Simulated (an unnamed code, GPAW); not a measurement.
## Dielectric function and optical constants of NaTaO2 (model structure)

Aim: the dielectric function of NaTaO2 (model structure), and the optical constants that follow from it. The structure is a model built here, which may or may not match a known phase. It was built so: All Li replaced by Na and V replaced by Ta in the R-3m structure of LiVO2. The cell is first relaxed with the unnamed code.

Calculated with GPAW 26.7.0; DFT, revPBE, plane-wave PAW (GPAW data sets), scalar-relativistic, RPA, optical limit.

Report form: the programs' logs are mostly left out.

**1. The structure**

Symmetry: R-3m, No. 166, trigonal system. The conventional cell has a = 3.177 Å, b = 3.177 Å, c = 16.544 Å, α = 90.00°, β = 90.00°, γ = 120.00°. Nearest to Ta lie 6 O at 2.22 Å. Na has 6 O at 2.38 Å nearest. Nearest to O lie 3 Ta at 2.22 Å and 3 Na at 2.38 Å. All Li replaced by Na and V replaced by Ta in the R-3m structure of LiVO2. Farther neighbours and most contacts between anions are not listed.

**2. Relaxation**

The structure was built or cut out here, so it is relaxed before any spectrum is computed.

This step: DFT, revPBE, plane-wave PAW, default files, scalar-relativistic, relaxation (unnamed code).

input.yaml reads:

```yaml
crystal:
  lattice:
    - [1.5886819006, 0.9172259213, 5.5146872503]
    - [-1.5886819006, 0.9172259213, 5.5146872503]
    - [0.0, -1.8344518476, 5.5146872494]
  atoms:
    - { symbol: Ta, position: [0.5, 0.5, 0.5] }
    - { symbol: Na, position: [0.0, 0.0, 0.0] }
    - { symbol: O, position: [0.7582, 0.7582, 0.7582] }
    - { symbol: O, position: [0.2418, 0.2418, 0.2418] }
kpoints:
  mp_grid: { grid: [8, 8, 8] }
scf:
  occupations: { method: fermi_dirac, width: 0.05 }
hamiltonian:
  xc: revpbe
output:
  forces: true
  stress: true
relax:
  f_tol: 0.02
  max_steps: 50
  cell: {}
```

Command:

```
$ dft run input.yaml --threads 1 --pin off --max-ram 4096MiB --backend cpu --events-out ev --progress --plain --runs-dir out
```

Run time: 29 s. Hardware: 1 thread of Arm Neoverse V2, shared host; peak memory 0.36 GiB.

Relaxation path:

| step | energy less that of the first step (eV) | largest force component (eV/Å) | pressure (GPa) | volume (Å³) |
| --- | --- | --- | --- | --- |
| 1 | 0.0000 | 0.1586 | -6.81 | 48.22 |
| 2 | -0.3249 | 0.4165 | -0.52 | 46.25 |
| 3 | -0.4120 | 0.3915 | 0.94 | 44.94 |
| 4 | -0.4244 | 0.0731 | -0.01 | 45.64 |
| 5 | -0.4269 | 0.0147 | -0.03 | 45.58 |
| 6 | -0.4269 | 0.0004 | 0.01 | 45.59 |
| 7* | -0.4375 | 0.0012 | 0.24 | 45.59 |
| 8 | -0.4383 | 0.0001 | 0.04 | 45.70 |
| 9 | -0.4382 | 0.0001 | 0.00 | 45.71 |
| 10* | -0.4386 | 0.0003 | 0.01 | 45.71 |

Relaxation steps marked * repeat the geometry before them on a plane-wave basis chosen anew for their cell, so energy and pressure can jump there.

Forces are held to the 12 operations that the run works with; a distortion that breaks them can't arise in this run.

| conventional cell, symmetrised | before | after | change |
| --- | --- | --- | --- |
| a (Å) | 3.177 | 2.952 | -7.1 % |
| b (Å) | 3.177 | 2.952 | -7.1 % |
| c (Å) | 16.544 | 18.170 | +9.8 % |
| volume (Å³/atom) | 12.05 | 11.43 | -5.2 % |

The atoms that moved most (Å, as changes of fractional coordinates times the final cell):

| atom | dx | dy | dz | length |
| --- | --- | --- | --- | --- |
| O4 | 0.000 | 0.000 | 0.024 | 0.024 |
| O3 | 0.000 | 0.000 | -0.024 | 0.024 |

The relaxed structure:

```
Ta Na O
1.0
     1.47607    0.85221    6.05669
    -1.47607    0.85221    6.05669
     0.00000   -1.70442    6.05669
Ta Na O
1 1 2
Direct
  0.50000 0.50000 0.50000
  0.00000 0.00000 0.00000
  0.75689 0.75689 0.75689
  0.24311 0.24311 0.24311
```

The relaxation ends with a largest force component of 3.0e-4 eV/Å and a pressure of 0.01 GPa.

**3. Ground state**

The self-consistent density comes first; it also tells whether there is a gap, which decides the occupations and the need for a Drude term.

This step: DFT, revPBE, plane-wave PAW (GPAW data sets), scalar-relativistic, ground state (GPAW 26.7.0).

gs.py reads:

```python
from ase import Atoms
from ase.dft.bandgap import bandgap
from gpaw import GPAW, PW, FermiDirac

atoms = Atoms(['Ta', 'Na', 'O', 'O'],
              cell=[[1.476067874886, 0.852208183010, 6.056691099000],
                    [-1.476067874886, 0.852208183010, 6.056691099000],
                    [0.000000000000, -1.704416371713, 6.056691098199]],
              scaled_positions=[[0.500000000000, 0.500000000000, 0.500000000000],
                                [0.000000000000, 0.000000000000, 0.000000000000],
                                [0.756892086400, 0.756892086400, 0.756892086400],
                                [0.243107913600, 0.243107913600, 0.243107913600]],
              pbc=[True, True, True])
atoms.calc = GPAW(mode=PW(450), xc='revPBE', kpts={'size': (9, 9, 9), 'gamma': True},
                  occupations=FermiDirac(0.05), maxiter=150, txt='gs.txt')
print('energy (eV)', atoms.get_potential_energy())
print('Fermi level (eV)', atoms.calc.get_fermi_level())
print('valence electrons', atoms.calc.get_number_of_electrons())
print('gap (eV)', bandgap(atoms.calc, output=None)[0])
print('direct gap (eV)', bandgap(atoms.calc, direct=True, output=None)[0])
atoms.calc.write('gs.gpw')
```

Command:

```
$ OMP_NUM_THREADS=1 python gs.py
```

Read-outs, printed or worked out from the files:

| Property | Result |
| --- | --- |
| energy | -26.36 eV |
| Fermi energy | 8.882 eV |
| electrons | 32 |

There are states at the Fermi level within the smearing, so the occupations stay smeared and the carriers get a Drude term.

**4. Bands for the response**

The response needs many more empty bands than the density does.

This step: DFT, revPBE, plane-wave PAW (GPAW data sets), scalar-relativistic, bands at fixed density (GPAW 26.7.0).

nscf.py reads:

```python
from ase.dft.bandgap import bandgap
from gpaw import GPAW, FermiDirac

calc = GPAW('gs.gpw').fixed_density(kpts={'size': (12, 12, 12), 'gamma': True}, nbands=46, convergence={'bands': 40},
                                    occupations=FermiDirac(0.05), txt='nscf.txt')
print('gap (eV)', bandgap(calc, output=None)[0])
print('direct gap (eV)', bandgap(calc, direct=True, output=None)[0])
print('top band over the Fermi level (eV)', min(calc.get_eigenvalues(kpt=k)[39] for k in range(len(calc.get_ibz_k_points()))) - calc.get_fermi_level())
calc.write('full.gpw', mode='all')
```

Command:

```
$ OMP_NUM_THREADS=1 python nscf.py
```

**5. Dielectric function, RPA**

Local fields let the induced charge screen the field inside the cell, which as a rule lowers ε, most along directions where the density is uneven.

This step: DFT, revPBE, plane-wave PAW (GPAW data sets), scalar-relativistic, RPA, optical limit (GPAW 26.7.0).

df.py reads:

```python
from gpaw.response.df import DielectricFunction

df = DielectricFunction('full.gpw', frequencies={'type': 'nonlinear', 'domega0': 0.03, 'omega2': 8},
                        ecut=30,
                        eta=0.1,
                        nbands=40,
                        rate=0.2,
                        txt='df.txt')
for direction in ['x', 'z']:
    df.get_dielectric_function(xc='RPA', direction=direction, filename=f'df_{direction}.csv')
```

Command:

```
$ OMP_NUM_THREADS=1 python df.py
```

The Im ε has structure finer than the step of the table below, so its rows give means over 0.5 eV, whole bins alone (the curve runs from 0.619 to 27.3 eV). Peaks (eV: height): E ∥ x 4.07: 2.61, 6.39: 3.75, 8.27: 5.90, 8.58: 5.89, 9.15: 5.85, 9.68: 6.12, 16.34: 1.85; E ∥ z 3.02: 1.52, 7.85: 1.64, 10.17: 3.81, 12.26: 3.28, 13.51: 2.62, 17.94: 1.67, 22.72: 1.38.

Sum at mesh points, not converged in k. The Im ε by photon energy; means over each step:

| photon energy (eV) | E ∥ x | E ∥ z |
| --- | --- | --- |
| 1.0 | 34.2 | 1.44 |
| 1.5 | 10.3 | 0.427 |
| 2.0 | 3.50 | 0.229 |
| 2.5 | 2.30 | 0.549 |
| 3.0 | 1.55 | 1.21 |
| 3.5 | 1.14 | 0.694 |
| 4.0 | 2.00 | 0.531 |
| 4.5 | 1.80 | 0.729 |
| 5.0 | 1.65 | 0.623 |
| 5.5 | 1.61 | 0.588 |
| 6.0 | 2.26 | 0.523 |
| 6.5 | 3.31 | 0.920 |
| 7.0 | 3.95 | 1.18 |
| 7.5 | 5.27 | 1.29 |
| 8.0 | 5.55 | 1.39 |
| 8.5 | 5.59 | 1.71 |
| 9.0 | 5.43 | 2.32 |
| 9.5 | 5.48 | 2.85 |
| 10.0 | 3.87 | 3.62 |
| 10.5 | 2.25 | 3.62 |
| 11.0 | 1.44 | 3.14 |
| 11.5 | 1.27 | 2.71 |
| 12.0 | 1.11 | 2.92 |
| 12.5 | 1.01 | 2.77 |
| 13.0 | 1.21 | 2.28 |
| 13.5 | 1.36 | 2.43 |
| 14.0 | 1.52 | 2.17 |
| 14.5 | 1.22 | 1.76 |
| 15.0 | 1.13 | 1.31 |
| 15.5 | 1.31 | 1.12 |
| 16.0 | 1.45 | 1.34 |
| 16.5 | 1.77 | 1.54 |
| 17.0 | 1.48 | 1.57 |
| 17.5 | 1.30 | 1.44 |
| 18.0 | 1.26 | 1.53 |
| 18.5 | 1.14 | 1.23 |
| 19.0 | 0.974 | 1.04 |
| 19.5 | 0.817 | 0.860 |
| 20.0 | 0.741 | 0.696 |
| 20.5 | 0.722 | 0.735 |
| 21.0 | 0.783 | 0.925 |
| 21.5 | 0.933 | 0.997 |
| 22.0 | 1.03 | 1.09 |
| 22.5 | 1.10 | 1.23 |
| 23.0 | 0.968 | 1.26 |
| 23.5 | 0.812 | 1.12 |
| 24.0 | 0.616 | 0.962 |
| 24.5 | 0.541 | 0.993 |
| 25.0 | 0.527 | 1.05 |
| 25.5 | 0.569 | 0.902 |
| 26.0 | 0.580 | 0.731 |
| 26.5 | 0.527 | 0.722 |
| 27.0 | 0.469 | 0.662 |

Values under 1 per cm are given as 1; sum at mesh points, not converged in k. Absorption coefficient against photon energy:

| photon energy (eV) | E ∥ x (1/cm) | E ∥ z (1/cm) |
| --- | --- | --- |
| 1 | 7.7e5 | 52224 |
| 2 | 7.2e5 | 10948 |
| 3 | 5.0e5 | 1.2e5 |
| 4 | 3.2e5 | 55807 |
| 5 | 2.6e5 | 85668 |
| 6 | 3.7e5 | 77946 |
| 7 | 5.8e5 | 2.1e5 |
| 8 | 1.1e6 | 3.1e5 |
| 9 | 1.4e6 | 4.9e5 |
| 10 | 1.9e6 | 9.2e5 |
| 11 | 1.3e6 | 1.2e6 |
| 12 | 9.7e5 | 1.1e6 |
| 13 | 8.6e5 | 1.2e6 |
| 14 | 1.1e6 | 1.4e6 |
| 15 | 8.5e5 | 1.0e6 |
| 16 | 1.0e6 | 8.8e5 |
| 17 | 1.4e6 | 1.2e6 |
| 18 | 1.3e6 | 1.4e6 |
| 19 | 1.2e6 | 1.2e6 |
| 20 | 9.2e5 | 7.3e5 |
| 21 | 9.1e5 | 9.1e5 |
| 22 | 1.3e6 | 1.1e6 |
| 23 | 1.4e6 | 1.4e6 |
| 24 | 1.1e6 | 1.3e6 |
| 25 | 9.0e5 | 1.5e6 |
| 26 | 1.0e6 | 1.2e6 |
| 27 | 9.0e5 | 1.2e6 |

The Im ε, E ∥ x has structure finer than the step of the table below, so its rows give means over 1 eV, whole bins alone (the curve runs from 0.619 to 27.3 eV). Peaks (eV: height): without local fields 4.1: 2.63, 6.4: 3.76, 8.6: 6.02, 9.2: 6.02, 9.6: 6.24, 16.3: 1.94; with local fields 4.1: 2.61, 6.4: 3.75, 8.3: 5.90, 8.6: 5.89, 9.2: 5.85, 9.7: 6.12, 16.3: 1.85.

Sum at mesh points, not converged in k. The Im ε, E ∥ x by photon energy; means over each step:

| photon energy (eV) | without local fields | with local fields |
| --- | --- | --- |
| 2 | 4.12 | 4.12 |
| 3 | 1.59 | 1.59 |
| 4 | 1.75 | 1.74 |
| 5 | 1.61 | 1.61 |
| 6 | 2.43 | 2.43 |
| 7 | 4.15 | 4.13 |
| 8 | 5.52 | 5.43 |
| 9 | 5.53 | 5.40 |
| 10 | 4.05 | 4.02 |
| 11 | 1.58 | 1.56 |
| 12 | 1.13 | 1.10 |
| 13 | 1.24 | 1.19 |
| 14 | 1.49 | 1.44 |
| 15 | 1.25 | 1.18 |
| 16 | 1.63 | 1.51 |
| 17 | 1.51 | 1.49 |
| 18 | 1.25 | 1.25 |
| 19 | 0.934 | 0.966 |
| 20 | 0.727 | 0.756 |
| 21 | 0.769 | 0.793 |
| 22 | 0.952 | 1.02 |
| 23 | 0.842 | 0.983 |
| 24 | 0.553 | 0.633 |
| 25 | 0.477 | 0.531 |
| 26 | 0.462 | 0.575 |

The loss function −Im 1/ε at q → 0 has structure finer than the step of the table below, so its rows give means over 1 eV, whole bins alone (the curve runs from 0.619 to 27.3 eV). Peaks (eV: height): E ∥ x 3.6: 1.05, 12.4: 1.07, 14.5: 0.786, 19.8: 1.17, 23.9: 1.41, 27.1: 1.18; E ∥ z 0.8: 0.276, 15.0: 0.764, 19.2: 0.954.

Sum at mesh points, not converged in k. Loss function −Im 1/ε at q → 0 against energy loss; means over each step:

| energy loss (eV) | E ∥ x | E ∥ z |
| --- | --- | --- |
| 2 | 0.0264 | 0.0304 |
| 3 | 0.203 | 0.0899 |
| 4 | 0.523 | 0.0632 |
| 5 | 0.267 | 0.0652 |
| 6 | 0.128 | 0.0493 |
| 7 | 0.129 | 0.0803 |
| 8 | 0.159 | 0.0895 |
| 9 | 0.183 | 0.112 |
| 10 | 0.195 | 0.161 |
| 11 | 0.443 | 0.257 |
| 12 | 0.866 | 0.279 |
| 13 | 0.731 | 0.371 |
| 14 | 0.641 | 0.451 |
| 15 | 0.678 | 0.658 |
| 16 | 0.526 | 0.476 |
| 17 | 0.659 | 0.518 |
| 18 | 0.771 | 0.609 |
| 19 | 1.00 | 0.816 |
| 20 | 1.05 | 0.720 |
| 21 | 0.780 | 0.494 |
| 22 | 0.736 | 0.509 |
| 23 | 0.957 | 0.616 |
| 24 | 1.36 | 0.755 |
| 25 | 1.12 | 0.797 |
| 26 | 1.07 | 1.01 |

The reflectivity at normal incidence has structure finer than the step of the table below, so its rows give means over 0.5 eV, whole bins alone (the curve runs from 0.619 to 27.3 eV). Peaks (eV: height): E ∥ x 10.24: 47.8; E ∥ z 2.74: 11.5, 10.17: 19.3, 12.34: 19.8, 14.04: 17.6, 18.05: 13.4, 23.30: 8.96, 25.13: 9.56.

Sum at mesh points, not converged in k. Table of reflectivity at normal incidence by photon energy; means over each step:

| photon energy (eV) | E ∥ x (%) | E ∥ z (%) |
| --- | --- | --- |
| 1.0 | 88.1 | 7.64 |
| 1.5 | 87.7 | 6.02 |
| 2.0 | 86.9 | 7.69 |
| 2.5 | 78.6 | 10.2 |
| 3.0 | 62.9 | 9.29 |
| 3.5 | 33.4 | 7.32 |
| 4.0 | 11.9 | 7.71 |
| 4.5 | 10.5 | 8.32 |
| 5.0 | 8.51 | 8.12 |
| 5.5 | 9.78 | 8.26 |
| 6.0 | 14.1 | 9.27 |
| 6.5 | 17.7 | 10.8 |
| 7.0 | 20.5 | 11.1 |
| 7.5 | 24.9 | 11.2 |
| 8.0 | 26.5 | 11.3 |
| 8.5 | 29.1 | 13.6 |
| 9.0 | 30.9 | 14.9 |
| 9.5 | 34.8 | 16.2 |
| 10.0 | 47.0 | 18.6 |
| 10.5 | 45.6 | 18.8 |
| 11.0 | 41.6 | 17.5 |
| 11.5 | 29.9 | 14.8 |
| 12.0 | 21.6 | 16.1 |
| 12.5 | 12.9 | 17.8 |
| 13.0 | 10.1 | 14.7 |
| 13.5 | 9.89 | 15.8 |
| 14.0 | 12.7 | 16.7 |
| 14.5 | 11.7 | 15.3 |
| 15.0 | 7.99 | 11.7 |
| 15.5 | 8.49 | 6.71 |
| 16.0 | 8.66 | 6.92 |
| 16.5 | 13.7 | 9.14 |
| 17.0 | 15.2 | 9.96 |
| 17.5 | 13.0 | 9.58 |
| 18.0 | 13.5 | 11.7 |
| 18.5 | 14.2 | 10.7 |
| 19.0 | 13.1 | 9.84 |
| 19.5 | 11.0 | 6.81 |
| 20.0 | 7.78 | 4.15 |
| 20.5 | 6.38 | 3.13 |
| 21.0 | 4.93 | 4.09 |
| 21.5 | 6.00 | 4.77 |
| 22.0 | 7.53 | 5.46 |
| 22.5 | 9.55 | 6.70 |
| 23.0 | 11.4 | 8.51 |
| 23.5 | 12.8 | 8.56 |
| 24.0 | 10.5 | 7.26 |
| 24.5 | 7.71 | 6.82 |
| 25.0 | 5.85 | 8.64 |
| 25.5 | 5.16 | 9.33 |
| 26.0 | 5.96 | 7.62 |
| 26.5 | 6.02 | 6.78 |
| 27.0 | 5.59 | 6.90 |

At chosen wavelengths:

| wavelength (nm) | n x | k x | R (%) x | 1/α x | n z | k z | R (%) z | 1/α z |
| --- | --- | --- | --- | --- | --- | --- | --- | --- |
| 800 | 0.80 | 4.963 | 88.5 | 13 nm | 1.66 | 0.119 | 6.3 | 533 nm |
| 633 | 0.48 | 3.648 | 87.5 | 14 nm | 1.75 | 0.056 | 7.5 | 897 nm |
| 450 | 0.35 | 2.102 | 77.6 | 17 nm | 1.96 | 0.306 | 11.4 | 117 nm |
| 405 | 0.54 | 1.589 | 55.9 | 20 nm | 1.71 | 0.413 | 9.0 | 78 nm |
| 365 | 0.52 | 1.210 | 45.0 | 24 nm | 1.71 | 0.228 | 7.6 | 127 nm |
| 248 | 1.54 | 0.525 | 8.5 | 38 nm | 1.80 | 0.169 | 8.4 | 117 nm |
| 193 | 2.08 | 0.897 | 19.2 | 17 nm | 1.95 | 0.239 | 11.0 | 64 nm |

A polished face would reflect 46 % of daylight and look light grey (CIE x = 0.321, y = 0.335 under D65).

**6. Summary of results**

In words: At this level (revPBE, RPA) NaTaO2 is a metal. The mesh is too coarse to trust the carriers' weight, the reflectivity or the colour to better than tens of per cent. The cell shrank by 5.2 % in volume. A polished face would reflect 46 % of daylight and look light grey (CIE x = 0.321, y = 0.335 under D65). The carriers' damping of 0.2 eV is typed, not computed; it shapes the response at the lowest energies. The run has no spin polarisation; magnetic order or correlation, untested here, could change the spectrum. Spin-orbit coupling is left out although heavy atoms are present. The curves end at 27 eV, about where the summed bands run out. In this version of GPAW the matrix elements of the optical limit are incomplete, which can lower ε − 1 by up to a tenth where first-row anions or d states rule, and shift it by more in d metals. GPAW's carrier term has the form −ωp²/(ω + i·rate)², which damps like twice the rate and fails at low energy, so the curves leave the lowest energies out. The sum runs over mesh points 0.21 Å⁻¹ apart with no interpolation, so peaks are partly noise of the mesh, and the Drude plasma energy, a sum over the Fermi surface, isn't converged.

[Machine, clock and banner lines and Python warnings are left out of the logs.]

[Logs are printed without paths, hosts, clocks, repeated set-up lines and the standing remarks that a program may print on its own settings, such as how far it seeks lower states.]

[Hosts, paths, dates, database ids (printed as entryN), source tags and the programs' standing remarks are cut or masked in the printed files.]
